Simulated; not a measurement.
# From PBE to G0W0: MgI2 (layers cut from the bulk crystal), part 2 of 2

Aim: the quasiparticle gap of MgI2 (layers cut from the bulk crystal), starting from PBE.

PBE, then G0W0 on it, plane waves, PAW. Known limits of the many-body steps: finite bands, screening cutoff and k mesh; no spin-orbit coupling in G0W0; screening cutoff under 40 eV in some runs.

So far. Step 2 (Relaxation): The program's warnings for this run: band table not solved further. Step 3 (The PBE band structure): Over mesh and path the gap is 3.597 eV, from k = Γ to k = (0.500, 0.000, 0.000). The least direct gap found is 3.952 eV, at k = Γ.

### 4. The quasiparticle correction

G0W0 replaces the xc potential by a self-energy built once from the orbitals of the start. Levels are corrected in the window of bands that the input names, at points of the mesh.

This step: G0W0 on PBE, plane waves, PAW; PAW set soft_1.

File input.yaml:

```yaml
crystal:
  lattice:
    - [4.1296737087, 0.0, 0.0]
    - [-2.0648368543, 3.576402341, 0.0]
    - [0.0, 0.0, 43.6]
  atoms:
    - { symbol: I, position: [0.6666666667, 0.3333333333, 0.3829701957] }
    - { symbol: Mg, position: [0.0, 0.0, 0.421527199] }
    - { symbol: I, position: [0.3333333333, 0.6666666667, 0.4599921761] }
    - { symbol: I, position: [0.6666666667, 0.3333333333, 0.5400078239] }
    - { symbol: Mg, position: [0.0, 0.0, 0.578472801] }
    - { symbol: I, position: [0.3333333333, 0.6666666667, 0.6170298043] }
  periodic: [true, true, false]
kpoints:
  mp_grid: { grid: [6, 6, 1] }
hamiltonian:
  xc: pbe
  pseudopotentials: { kind: paw, paw: { folder: soft_1 } }
scf:
  occupations: { method: fixed }
  convergence: { dr2_threshold: 1.0e-10 }
gw:
  n_empty_bands: 766
  ecut_chi: 65.0
  qp_bands: [v2, c2]
  qp_kpoints: band_edges
  screening: { model: contour_deformation }
```

The run is started by

```
> dft run input.yaml --threads 3 --pin off --max-ram 92160MiB --backend cuda --events-out ev --progress --plain --runs-dir out --devices 1 --max-vram 13GiB
```

Numbers of over 12 decimals in the logs are rounded to 6 here.

What it wrote:

```text
GPUs: using 1 of 1 available (devices: 1).
[...]
GPU FFT provider: cuFFT
GPU libraries: cuBLAS 13.8.2, cuFFT 12.4.0, cuSOLVER 12.3.4
Crystal: 6 atoms, lattice volume = 643.945 Å³
Basis set: ecut = 420 eV, 12409 PW (Γ)
Bands: 53, of which v1, the nominal top of the filled ones, is band 44 counted from 1 (43 counted from 0)
Symmetry: 12 space group operations
[...]
k-points: 7 of 36
[...]
GPU buffer pool allocated for 270000 grid points (all kernels)
[...]
SCF iter  11: F=-33905.987043 eV  HF=-33905.987043 eV  |F-HF|=3.27e-10  |Δ(HF+E_count)|=  8.00e-11  Δρ=4.41e-8  dr2=1.11e-11  ethr=1.00e-12  ⟨swp⟩=37.1  Hψ=2919  notcnv=0
SCF 1 converged in 11 iterations: F = -33905.987043 eV  dr2 = 1.11e-11
[...]
the band table was solved once the SCF had ended and its energy, with any forces and stress, was formed, with the checks that follow a solve (2021 applications of the Hamiltonian). They found nothing against the state; the energy, forces and stress were not computed again (output.eigenvalues in the input reference)
[...]
G₀W₀ screening: q 1/7
[... further progress lines ...]
SCF converged after 11 iterations
Free energy (F): -33905.987043 eV
[...]
Internal energy: -33905.987043 eV  (E = F + TS)
E sigma→0 (E₀):  -33905.987043 eV
Fermi energy:    -6.331037 eV
[...]
--- Band table (eV; the first three rows and the last of 7) ---
  k-point 0: bands = [... 40 lower, -6.3799, -6.3799, -6.3310, -6.3310, -2.3789, -1.8906 (-1.8906°), -1.4175 (-1.4175°), -1.3801 (-1.3801°), ... 5 higher]
  k-point 1: bands = [... 40 lower, -6.8936, -6.6035, -6.4897, -6.4078, -1.6466 (-1.6466°), -1.5078 (-1.5078°), -0.8489 (-0.8489°), -0.7087 (-0.7089°), ... 5 higher]
  k-point 2: bands = [... 40 lower, -7.0556, -6.8275, -6.7610, -6.6460, -2.3516, -2.1665, -1.0376, -0.7254, ... 5 higher]
  k-point 6: bands = [... 40 lower, -7.3536, -7.3536, -6.9957, -6.9957, -2.1847, -1.6992, -0.2661, -0.2661, ... 5 higher]
  ° read free of the cell's end (the report's vacuum.weakly_bound_levels)
--- G₀W₀: contour deformation, 6 samples at zero and on the imaginary axis and 1 off it, 36 q-points, 766 empty bands' worth ---
  eigenvalues of the whole cell's RPA ε∞ on this k-mesh (on a slab, of 1 + 4πα/V) = 1.2284, 2.0006, 2.0006; static W/v taken at q = 0 is 0.621388
  gw.qp_kpoints: band_edges: 6 of 7 stored k-points solved, in 1 pass; an edge of the gap read off the rows below is read off those points alone
    valence top: of the k-points left out ik 5 came nearest to being solved in a further pass, in band 44 (counted from 1, as in the quasiparticle table): it holds the edge there only if its correction is more favourable than any solved in that band by at least 0.556 eV; those differ by 0.099 eV
    conduction bottom: of the k-points left out ik 5 came nearest to being solved in a further pass, in band 45 (counted from 1, as in the quasiparticle table): it holds the edge there only if its correction is more favourable than any solved in that band by at least 0.618 eV; those differ by 0.161 eV
    ik  band        ε_KS         Σx   Σc(E_QP)       V_xc       Z   E_QP_lin       E_QP  E_QP is
     0    43     -6.3310   -17.7626     1.6058   -15.0754  0.7972    -7.4282    -7.4125  root
     0    44     -6.3310   -17.7626     1.6058   -15.0754  0.7972    -7.4282    -7.4125  root
     0    45     -2.3789    -6.8733    -3.1639   -10.8651  0.8293    -1.5437    -1.5510  root
     0    46     -1.8906    -6.9223    -3.1771   -10.9830  0.8262    -0.9980    -1.0069  root
     1    43     -6.4897   -17.6320     1.6488   -14.8718  0.7952    -7.6185    -7.6011  root
     1    44     -6.4078   -17.7126     1.6307   -14.9936  0.7964    -7.5123    -7.4961  root
     1    45     -1.6466    -7.5189    -3.3255   -11.7756  0.8168    -0.7049    -0.7155  root
     1    46     -1.5078    -7.2952    -3.3491   -11.5844  0.8156    -0.5567    -0.5678  root
     2    43     -6.7610   -17.4102     1.7235   -14.5387  0.7924    -7.9287    -7.9090  root
     2    44     -6.6460   -17.5234     1.6950   -14.7083  0.7940    -7.7841    -7.7661  root
     2    45     -2.3516    -6.5620    -3.2542   -10.6515  0.8167    -1.5083    -1.5163  root
     2    46     -2.1665    -6.4352    -3.2974   -10.5742  0.8158    -1.3165    -1.3249  root
     3    43     -6.8943   -17.3210     1.7620   -14.3936  0.7910    -8.0806    -8.0597  root
     3    44     -6.7693   -17.4390     1.7292   -14.5735  0.7928    -7.9245    -7.9055  root
     3    45     -2.7342    -6.4521    -3.1611   -10.4222  0.8191    -1.9180    -1.9251  root
     3    46     -2.6701    -6.3904    -3.1661   -10.3576  0.8187    -1.8619    -1.8690  root
     4    43     -6.8517   -17.1784     1.7503   -14.2588  0.7927    -8.0416    -8.0209  root
     4    44     -6.6450   -17.4558     1.7134   -14.6075  0.7941    -7.7987    -7.7800  root
     4    45     -1.5662    -7.6491    -3.4275   -12.0467  0.8080    -0.5839    -0.5962  root
     4    46     -1.5070    -7.5412    -3.4660   -11.9841  0.8069    -0.5173    -0.5301  root
     6    43     -6.9957   -17.2148     1.8025   -14.2321  0.7904    -8.1978    -8.1760  root
     6    44     -6.9957   -17.2148     1.8025   -14.2321  0.7904    -8.1978    -8.1760  root
     6    45     -2.1847    -6.5418    -3.2199   -10.5906  0.8158    -1.3477    -1.3557  root
     6    46     -1.6992    -7.2585    -3.3645   -11.5829  0.8092    -0.7274    -0.7394  root
```

Run time: 78 s. Hardware: 1 × NVIDIA H100 80GB HBM3 (shared by 6 runs) with 3 threads of AMD EPYC 7R13 (Zen 3), shared host; peak memory 3.1 GiB.

This step gave:

```yaml
bands_summed: 810
plane_waves_in_the_screening_matrix: 783
q_points_in_the_mesh: 36
g0w0_gap_over_the_corrected_points: 5.487 eV
k_of_the_valence_top: 0, 0, 0
k_of_the_conduction_bottom: 0, -0.5, 0
starting_gap_on_the_mesh: 3.597 eV
z_at_the_valence_top: 0.7972
z_at_the_conduction_bottom: 0.8191
least_direct_g0w0_gap_over_the_corrected_points: 5.861 eV
```

Over 6 of 7 irreducible mesh points the G0W0 gap is 5.487 eV, from k = Γ to k = (0.000, -0.500, 0.000). The PBE gap of this run on the mesh is 3.597 eV. The two states that bound the G0W0 gap lie that far apart at the start, so the correction of the gap is 5.487 − 3.597 = +1.890 eV.

Labels follow the order of the start: v1 is the top filled band, c1 the lowest empty one; levels that stay degenerate share a row, the window can cut a multiplet, doubted levels are not marked in this list, bands outside the window were not corrected, and the list may be a part of the corrected levels. Levels before and after the correction, in eV, zero at the valence-band top of each column:

|  | conduction bottom | valence top |
| --- | --- | --- |
| Kohn-Sham | 3.60 | 0.00 |
| G0W0 | 5.49 | 0.00 |

|  | level | occupation | energy (eV) |
| --- | --- | --- | --- |
| Kohn-Sham | Γ v2-v1 | 2 | 0.000 |
| Kohn-Sham | Γ c1 | 0 | 3.952 |
| Kohn-Sham | Γ c2 | 0 | 4.440 |
| Kohn-Sham | (0 -0.5 0) v2 | 2 | -0.563 |
| Kohn-Sham | (0 -0.5 0) v1 | 2 | -0.438 |
| Kohn-Sham | (0 -0.5 0) c1 | 0 | 3.597 |
| Kohn-Sham | (0 -0.5 0) c2 | 0 | 3.661 |
| G0W0 | Γ v2-v1 | 2 | 0.000 |
| G0W0 | Γ c1 | 0 | 5.861 |
| G0W0 | Γ c2 | 0 | 6.406 |
| G0W0 | (0 -0.5 0) v2 | 2 | -0.647 |
| G0W0 | (0 -0.5 0) v1 | 2 | -0.493 |
| G0W0 | (0 -0.5 0) c1 | 0 | 5.487 |
| G0W0 | (0 -0.5 0) c2 | 0 | 5.544 |

The parts of the quasiparticle energy for the two states that bound the G0W0 gap, in eV on the run's own scale (QP = start + Σx + Σc − Vxc, with Σc at the quasiparticle energy):

| edge | k | band | start | Σx | Σc | Vxc | Z | QP |
| --- | --- | --- | --- | --- | --- | --- | --- | --- |
| valence top | Γ | 43 | −6.331 | −17.763 | 1.606 | −15.075 | 0.797 | −7.412 |
| conduction bottom | (0.000, -0.500, 0.000) | 45 | −2.734 | −6.452 | −3.161 | −10.422 | 0.819 | −1.925 |

### 5. Spin-orbit coupling

This run has two-component orbitals with spin-orbit coupling.

This step: DFT, PBE with spin-orbit coupling, plane waves, PAW; PAW set soft_1.

input.yaml: that of step 4 with these lines changed.

```diff
@@ -15,13 +15,17 @@
   mp_grid: { grid: [6, 6, 1] }
+  band_path:
+    path: [[0.0, 0.0, 0.0], [0.5, 0.0, 0.0], [0.3333333333, 0.3333333333, 0.0]]
+    npoints: 1
 hamiltonian:
   xc: pbe
-  pseudopotentials: { kind: paw, paw: { folder: soft_1 } }
+  pseudopotentials: { kind: paw_fr, paw: { folder: soft_1 } }
 scf:
   occupations: { method: fixed }
-  convergence: { dr2_threshold: 1.0e-10 }
-gw:
-  n_empty_bands: 766
-  ecut_chi: 65.0
-  qp_bands: [v2, c2]
-  qp_kpoints: band_edges
-  screening: { model: contour_deformation }
+  n_extra_bands: 12
+magnetization:
+  noncollinear: true
+  spin_orbit: true
+output:
+  eigenvalues: true
+  forces: true
+  stress: true
```

What it wrote:

```text
[...]
GPUs: using 1 of 1 available (devices: 1).
[...]
non-collinear run that drives no moment, with spin-orbit: no starting moment large enough to seed its density (crystal.atoms[].spin), no starting occupations that ask for one, no magnetisation constraint and no magnetic field, so the semilocal B_xc is pinned to zero
[...]
GPU FFT provider: cuFFT
GPU libraries: cuBLAS 13.8.2, cuFFT 12.4.0, cuSOLVER 12.3.4
Crystal: 6 atoms, lattice volume = 643.945 Å³
Basis set: ecut = 420 eV, 12409 PW (Γ), exchange–correlation on 60×60×600 points (8 copies of the dense FFT grid, shifted against one another)
Bands: 100, of which v1, the nominal top of the filled ones, is band 88 counted from 1 (87 counted from 0)
Symmetry: 12 space group operations + 12 with time reversal
[...]
k-points: 7 of 36
Projection manifold: j_resolved (fully-relativistic pseudo-atomic orbitals)
[...]
GPU buffer pool allocated for 270000 grid points (all kernels)
[...]
SCF iter   1: F=—  HF=-33918.455469 eV  |F-HF|=—  |Δ(HF+E_count)|=         —  Δρ=9.28e-3  dr2=1.07e0  dr2_m=0.00e0 (ungated)  ethr=1.24e-3  |M|=0.00e0 ∫|m|=0.00e0 μB  |m|>n=0.0e0 m-floor=0.0e0 τ_xc=0.0e0  β_m=0.30  ⟨swp⟩=2.0  Hψ=2146  notcnv=0  defer=56
[...]
spin=Noncollinear: Resta preconditioning applied to the charge; magnetization (m_x, m_y, m_z) channels mix plain (no charge-response kernel on spin).
[...]
site 1: m = (+0.0000, +0.0000, +0.0000) μB, |m| = 0.0000 μB  (R = 1.20 Å)
  site 2: m = (+0.0000, +0.0000, +0.0000) μB, |m| = 0.0000 μB  (R = 1.20 Å)
  site 3: m = (+0.0000, +0.0000, +0.0000) μB, |m| = 0.0000 μB  (R = 1.20 Å)
  site 4: m = (+0.0000, +0.0000, +0.0000) μB, |m| = 0.0000 μB  (R = 1.20 Å)
  site 5: m = (+0.0000, +0.0000, +0.0000) μB, |m| = 0.0000 μB  (R = 1.20 Å)
Free energy (F): -33918.209772 eV
[...]
Internal energy: -33918.209772 eV  (E = F + TS)
E sigma→0 (E₀):  -33918.209772 eV
Fermi energy:    -5.965376 eV
[...]
--- Forces (eV/Å), atoms counted from 1 ---
  atom   1  I      0.00000000    -0.00000000    -0.10831346
  atom   2  Mg    -0.00000000     0.00000000    -0.02754916
  atom   3  I     -0.00000000     0.00000000     0.00249549
  atom   4  I      0.00000000    -0.00000000    -0.00249549
  atom   5  Mg     0.00000000    -0.00000000     0.02754916
  atom   6  I     -0.00000000     0.00000000     0.10831346
  max |Σ_I F_I| component: 2.17e-18 eV/Å
--- 2D stress c σ (N/m, compression-positive) ---
        2.004575      -0.000000       0.000000
       -0.000000       2.004575       0.000000
        0.000000       0.000000       0.000000
  P = ½ c Tr σ = 2.0046 N/m
--- Band table (eV; the first three rows and the last of 7) ---
  k-point 0: bands = [... 84 lower, -6.0163, -6.0163, -5.9654, -5.9654, -2.3662, -2.3662, -1.8771 (-1.8771°), -1.8771 (-1.8771°), ... 8 higher]
  k-point 1: bands = [... 84 lower, -6.3271, -6.3271, -6.1605, -6.1605, -1.6364 (-1.6364°), -1.6364 (-1.6364°), -1.4989 (-1.4989°), -1.4989 (-1.4989°), ... 8 higher]
  k-point 2: bands = [... 84 lower, -6.5623, -6.5623, -6.4063, -6.4063, -2.3416, -2.3416, -2.1568, -2.1568, ... 8 higher]
  k-point 6: bands = [... 84 lower, -7.0386, -7.0386, -6.8604, -6.8604, -2.1818, -2.1818, -1.6991, -1.6991, ... 8 higher]
  ° read free of the cell's end (the report's vacuum.weakly_bound_levels)
[key lines of the parts left out:]
SCF converged after 9 iterations
Magnetization: |M| = 0.0000 μB,  M = (+0.0000, +0.0000, +0.0000) μB
```

Elapsed: 6.9 s, on 1 × NVIDIA H100 80GB HBM3 (shared by 6 runs) with 3 threads; peak memory 1.2 GiB; 10 s of CPU time.

This step gave:

- gap: 3.242 eV
- valence top at: Γ
- conduction bottom at: M
- least direct gap: 3.599 eV
- cell height: 43.60 Å
- thickness between outer atoms: 10.20 Å
- ionisation potential (top face): 5.965 eV
- electron affinity (top face): 2.723 eV

Over mesh and listed points the gap is 3.242 eV, from k = Γ to k = (0.500, 0.000, 0.000). The least direct gap found is 3.599 eV, at k = Γ. PBE+SOC against PBE: 3.242 − 3.597 = −0.355 eV, with the same mesh, set of files (read in its fully relativistic form for the spin-orbit run) and cutoff, and both edges at the same k points. The spin-orbit run sees mesh and listed points alone, so its gap is an upper bound: the coupling can move an edge off these points, and the change over the zone, its sign included where it is small, is not known.

### 6. The runs together

Each gap is the least one over the points named; times are wall times on shared hosts, not benchmarks. A G0W0 time includes the run's own self-consistent start. Runs with listed points see these and the mesh alone, so an edge that moves elsewhere is missed. Rows marked * are further runs, not shown as steps, whose inputs differ from the G0W0 step on the same start in the columns given; solver thresholds can differ too. Symmetry makes (0.500, 0.000, 0.000) and (0.000, -0.500, 0.000) one point.

| level | mesh | files, cutoff | bands summed, screening | points | gap (eV) | valence top | conduction bottom | least direct gap (eV) | time |
| --- | --- | --- | --- | --- | --- | --- | --- | --- | --- |
| PBE | 6×6×1 | soft_1 PAW, 420 eV | - | mesh and path | 3.597 | Γ | (0.500, 0.000, 0.000) | 3.952 | 10 s |
| PBE+SOC | 6×6×1 | soft_1 PAW, 420 eV | - | mesh and listed points | 3.242 | Γ | (0.500, 0.000, 0.000) | 3.599 | 6.9 s |
| G0W0@PBE* | 6×6×1 | soft_1 PAW, 420 eV | 359, 36 eV | 6 of 7 irreducible mesh points | 5.361 | Γ | (0.000, -0.500, 0.000) | 5.682 | 22 s |
| G0W0@PBE | 6×6×1 | soft_1 PAW, 420 eV | 810, 65 eV | 6 of 7 irreducible mesh points | 5.487 | Γ | (0.000, -0.500, 0.000) | 5.861 | 78 s |

### 7. What came out

| Quantity | Value |
| --- | --- |
| PBE gap over mesh and path | 3.597 eV, from k = Γ to k = (0.500, 0.000, 0.000) |
| G0W0@PBE gap over 6 of 7 irreducible mesh points | 5.487 eV, from k = Γ to k = (0.000, -0.500, 0.000) |
| PBE+SOC gap over mesh and listed points | 3.242 eV |
| GW settings | 6×6×1 mesh, 766 empty bands, screening to 65 eV, PAW set soft_1 files |
| known limits | finite bands, screening cutoff and k mesh; no spin-orbit coupling in G0W0; screening cutoff under 40 eV in some runs |

In words: Over 6 of 7 irreducible mesh points the G0W0 gap is 5.487 eV, from k = Γ to k = (0.000, -0.500, 0.000). The PBE gap of this run on the mesh is 3.597 eV. The two states that bound the G0W0 gap lie that far apart at the start, so the correction of the gap is 5.487 − 3.597 = +1.890 eV. The valence state moves by −7.412 − (−6.331) = −1.081 eV and the conduction state by −1.925 − (−2.734) = +0.809 eV, on the run's own scale; with 359 bands the edge states move by −0.764 and +1.000 eV, so the split between the edges depends on the bands and cutoff. Both edges that PBE shows over mesh and path lie at k points where levels were corrected. Levels at other points were not corrected, so a lower G0W0 gap elsewhere in the zone is not ruled out. From 359 bands and 36 eV to 810 bands and 65 eV the gap moves by 5.487 − 5.361 = +0.126 eV; bands and screening cutoff rise together, so their parts are not told apart. Two runs can't test a law of convergence, so the limit is not known. PBE+SOC against PBE: 3.242 − 3.597 = −0.355 eV, with the same mesh, set of files (read in its fully relativistic form for the spin-orbit run) and cutoff, and both edges at the same k points. The spin-orbit run sees mesh and listed points alone, so its gap is an upper bound: the coupling can move an edge off these points, and the change over the zone, its sign included where it is small, is not known. What spin-orbit coupling does to the G0W0 levels was not computed, so no sum with the G0W0 gap is formed. The G0W0 runs are scalar-relativistic. No pair of G0W0 runs that differ in the mesh alone is shown (6×6×1 is a supercell whose nearest images lie 25 Å apart), so the error from the mesh is not known here. G0W0 is shown with one set of atomic data (soft_1 PAW), so the error from the files is not known here. A screening cutoff under 40 eV is crude: G0W0@PBE with 359 bands at 36 eV.

[Paths, hosts, dates, memory and timing lines, banners, echoed tables and standing remarks are left out of the program output.]

[Logs are printed without paths, hosts, clocks, repeated set-up lines and the standing remarks that a program may print on its own settings, such as how far it seeks lower states.]

[Runs of the session that timed out or met a known fault of the program may be left out.]

[Cells called generated may have been cut or substituted from an entry of the Crystallography Open Database or the Materials Project.]

[Hosts, paths, dates, database ids (printed as entryN), source tags and the programs' standing remarks are cut or masked in the printed files.]
